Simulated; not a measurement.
## A Hubbard U under G0W0: Cs2LiScF6 (Fm-3m)

Aim: G0W0 for Cs2LiScF6 (Fm-3m) as the U on Sc d of the start is raised.

Method: G0W0 on a series of starts, plane waves, PAW.

Report form: the programs' logs are mostly left out.

## 1. The structure

Symmetry: Fm-3m, No. 225, cubic system. The conventional cell has a = 8.791 Å, b = 8.791 Å, c = 8.791 Å, α = 90.00°, β = 90.00°, γ = 90.00°. Nearest to Cs lie 12 F at 3.11 Å. Li has 6 F at 2.33 Å nearest. Nearest to Sc lie 6 F at 2.06 Å. Nearest to F lie 1 Sc at 2.06 Å and 1 Li at 2.33 Å and 4 Cs at 3.11 Å. Farther neighbours and most contacts between anions are not listed.

As a file:

```cif
data_structure
_symmetry_space_group_name_H-M 'P 1'
_symmetry_Int_Tables_number 1
_cell_length_a 6.2165
_cell_length_b 6.2165
_cell_length_c 6.2165
_cell_angle_alpha 60.000
_cell_angle_beta 60.000
_cell_angle_gamma 60.000
_cell_volume 169.87
loop_
_atom_site_label
_atom_site_type_symbol
_atom_site_fract_x
_atom_site_fract_y
_atom_site_fract_z
_atom_site_occupancy
Cs1 Cs 0.75000 0.75000 0.75000 1
Cs2 Cs 0.25000 0.25000 0.25000 1
Li3 Li 0.50000 0.50000 0.50000 1
Sc4 Sc 0.00000 0.00000 0.00000 1
F5 F 0.76533 0.23467 0.23467 1
F6 F 0.23467 0.23467 0.76533 1
F7 F 0.23467 0.76533 0.76533 1
F8 F 0.23467 0.76533 0.23467 1
F9 F 0.76533 0.23467 0.76533 1
F10 F 0.76533 0.76533 0.23467 1
```

The cell and positions are those that the Materials Project relaxed with its own functionals (PBE, PBE+U or r2SCAN), kept fixed. Spin-orbit coupling is left out unless a step names it.

## 2. Start PBE

G0W0 replaces the xc potential by the self-energy, built once from these orbitals. Only a window of levels is corrected, while the sums run over the empty bands that the input names. This step takes PAW set soft_1 files.

This step: G0W0 on PBE, plane waves, PAW; PAW set soft_1.

File input.yaml:

```yaml
crystal:
  lattice:
    - [0.0, 4.3957373378, 4.3957373378]
    - [4.3957373378, 0.0, 4.3957373378]
    - [4.3957373378, 4.3957373378, 0.0]
  atoms:
    - { symbol: Cs, position: [0.75, 0.75, 0.75] }
    - { symbol: Cs, position: [0.25, 0.25, 0.25] }
    - { symbol: Li, position: [0.5, 0.5, 0.5] }
    - { symbol: Sc, position: [0.0, 0.0, 0.0] }
    - { symbol: F, position: [0.76533224, 0.23466776, 0.23466776] }
    - { symbol: F, position: [0.23466776, 0.23466776, 0.76533224] }
    - { symbol: F, position: [0.23466776, 0.76533224, 0.76533224] }
    - { symbol: F, position: [0.23466776, 0.76533224, 0.23466776] }
    - { symbol: F, position: [0.76533224, 0.23466776, 0.76533224] }
    - { symbol: F, position: [0.76533224, 0.76533224, 0.23466776] }
kpoints:
  mp_grid: { grid: [2, 2, 2] }
hamiltonian:
  xc: pbe
  pseudopotentials: { kind: paw, paw: { folder: soft_1 } }
scf:
  occupations: { method: fixed }
gw:
  n_empty_bands: 708
  ecut_chi: 150.0
  qp_bands: [v3, c3]
  qp_kpoints: band_edges
  screening: { model: contour_deformation }
```

Command:

```bash
> dft run input.yaml --threads 2 --pin off --max-ram 92160MiB --backend cuda --events-out ev --progress --plain --runs-dir out --devices 1 --max-vram 13GiB
```

It took 17 s on 1 × NVIDIA H100 80GB HBM3 (shared by 6 runs) with 2 threads of AMD EPYC 7R13 (Zen 3), shared host; peak memory 1.4 GiB.

This step gave:

| Quantity | Value |
| --- | --- |
| bands summed | 745 |
| RPA ε∞ on this mesh (eigenvalues) | 2.331, 2.331, 2.331 |
| plane waves in the screening matrix | 725 |
| q-points in the mesh | 8 |
| G0W0 gap on the mesh | 11.17 eV |
| k of the valence top | 0, 0, 0 |
| k of the conduction bottom | 0, 0, 0 |
| starting gap on the mesh | 6.689 eV |
| Z at the valence top | 0.7652 |
| Z at the conduction bottom | 0.7933 |
| least direct G0W0 gap on the computed points | 11.17 eV |

The gap on the mesh goes from 6.69 eV to 11.17 eV, a correction of +4.48 eV. Between the two edge states, bare exchange in place of the xc potential would open the gap by 16.27 eV, and correlation takes back 11.79 eV.

## 3. Start PBE+U(Sc-d,5)

A Hubbard term shifts the chosen shell in the start, and with it the screening and the orbitals.

This step: G0W0 on PBE+U, plane waves, PAW; PAW set soft_1.

input.yaml, as its differences from that of step 2:

```diff
@@ -20,2 +20,5 @@
   xc: pbe
+  hubbard:
+    projectors: ortho-atomic
+    sites: [{ species: Sc, l: d, u_eff: 5.0 }]
   pseudopotentials: { kind: paw, paw: { folder: soft_1 } }
```

Wall time 12 s (1 × NVIDIA H100 80GB HBM3 (shared by 6 runs) with 2 threads); peak memory 1.4 GiB; 14 s of CPU time.

This step gave:

| Item | Value |
| --- | --- |
| bands summed | 745 |
| RPA ε∞ on this mesh (eigenvalues) | 2.281, 2.281, 2.281 |
| plane waves in the screening matrix | 725 |
| q-points in the mesh | 8 |
| G0W0 gap on the mesh | 10.68 eV |
| k of the valence top | 0, 0, 0 |
| k of the conduction bottom | 0, 0, 0 |
| starting gap on the mesh | 7.507 eV |
| Z at the valence top | 0.7767 |
| Z at the conduction bottom | 0.8753 |
| least direct G0W0 gap on the computed points | 10.68 eV |

Against the run with 2×2×2 mesh, 708 empty bands, screening to 150 eV, PAW set soft_1 files on PBE, the gap moves by −0.49 eV, while the start moved by +0.82 eV.

## 4. Start PBE+U(Sc-d,6)

input.yaml, as its differences from that of step 3:

```diff
@@ -22,3 +22,3 @@
     projectors: ortho-atomic
-    sites: [{ species: Sc, l: d, u_eff: 5.0 }]
+    sites: [{ species: Sc, l: d, u_eff: 6.0 }]
   pseudopotentials: { kind: paw, paw: { folder: soft_1 } }
```

Wall time 15 s (1 × NVIDIA H100 80GB HBM3 (shared by 6 runs) with 2 threads); peak memory 1.4 GiB.

Numbers from this step:

| Property | Result |
| --- | --- |
| bands summed | 745 |
| RPA ε∞ on this mesh (eigenvalues) | 2.272, 2.272, 2.272 |
| plane waves in the screening matrix | 725 |
| G0W0 gap on the mesh | 10.70 eV |
| k of the valence top | 0, 0, 0 |
| k of the conduction bottom | 0, 0, 0 |
| starting gap on the mesh | 7.488 eV |
| least direct G0W0 gap on the computed points | 10.70 eV |

Against the run with 2×2×2 mesh, 708 empty bands, screening to 150 eV, PAW set soft_1 files on PBE+U(Sc-d,5), the gap moves by +0.018 eV.

## 5. Start PBE+U(Sc-d,8)

input.yaml, as its differences from that of step 4:

```diff
@@ -22,3 +22,3 @@
     projectors: ortho-atomic
-    sites: [{ species: Sc, l: d, u_eff: 6.0 }]
+    sites: [{ species: Sc, l: d, u_eff: 8.0 }]
   pseudopotentials: { kind: paw, paw: { folder: soft_1 } }
```

The job ended after 17 s (1 × NVIDIA H100 80GB HBM3 (shared by 6 runs) with 2 threads; peak memory 1.4 GiB; 17 s of CPU time).

This step gave:

```yaml
bands_summed: 745
rpa_eps_infinity_on_this_mesh_eigenvalues: 2.256, 2.256, 2.256
plane_waves_in_the_screening_matrix: 725
g0w0_gap_on_the_mesh: 10.73 eV
k_of_the_valence_top: 0, 0, 0
k_of_the_conduction_bottom: 0, 0, 0
starting_gap_on_the_mesh: 7.451 eV
least_direct_g0w0_gap_on_the_computed_points: 10.73 eV
```

Against the run with 2×2×2 mesh, 708 empty bands, screening to 150 eV, PAW set soft_1 files on PBE+U(Sc-d,6), the gap moves by +0.03 eV, while the start moved by −0.04 eV.

## 6. The series

All with 2×2×2 mesh, 708 empty bands, screening to 150 eV, PAW set soft_1 files. Times are wall times on 1 × NVIDIA H100 80GB HBM3 (shared by 6 runs) with 2 threads of AMD EPYC 7R13 (Zen 3), shared host, good to a factor of about two.

```csv
U on Sc d (eV),starting gap (eV),G0W0 gap (eV),shift (eV),mean RPA ε∞,time
0,6.69,11.17,+4.48,2.33,17 s
5,7.51,10.68,+3.17,2.28,12 s
6,7.49,10.70,+3.21,2.27,15 s
8,7.45,10.73,+3.28,2.26,17 s
```

## 7. Summary of results

| Quantity | Value |
| --- | --- |
| PBE | start 6.69 eV, G0W0 11.17 eV |
| PBE+U(Sc-d,5) | start 7.51 eV, G0W0 10.68 eV |
| PBE+U(Sc-d,6) | start 7.49 eV, G0W0 10.70 eV |
| PBE+U(Sc-d,8) | start 7.45 eV, G0W0 10.73 eV |
| known limits | not at the basis limit; no spin-orbit coupling; coarse k mesh |

What this shows: From 0 to 8 eV the starting gap changes by +0.76 eV and the G0W0 gap by −0.44 eV, while the mean ε∞ goes from 2.33 to 2.26. Between PBE and PBE+U(Sc-d,5) the G0W0 conduction edge passes to a state of another character (Σx -11.3 against -6.1 eV), so the series joins unlike states. Near the crossing the other state may lie outside the window of levels solved, and the gap is then an upper bound. Bands and cutoff are finite, so the gap is not at the basis limit. The miss can reach some tenths of an eV and take either sign; the mesh is an error of its own. The 2×2×2 mesh is coarse for this cell (its supercell is 12 Å along the shortest edge). The RPA ε∞ on it, from the PBE start, is 2.33; such meshes misread the long-range screening, most where the gap is narrow. The many-body steps are scalar-relativistic: spin-orbit coupling is not in them.

[Paths, hosts, dates, memory and timing lines, banners, echoed tables and standing remarks are left out of the program output.]

[Logs are printed without paths, hosts, clocks, repeated set-up lines and the standing remarks that a program may print on its own settings, such as how far it seeks lower states.]

[Runs of the session that timed out or met a known fault of the program may be left out.]

[Cells called generated may have been cut or substituted from an entry of the Crystallography Open Database or the Materials Project.]

[Hosts, paths, dates, database ids (printed as entryN), source tags and the programs' standing remarks are cut or masked in the printed files.]
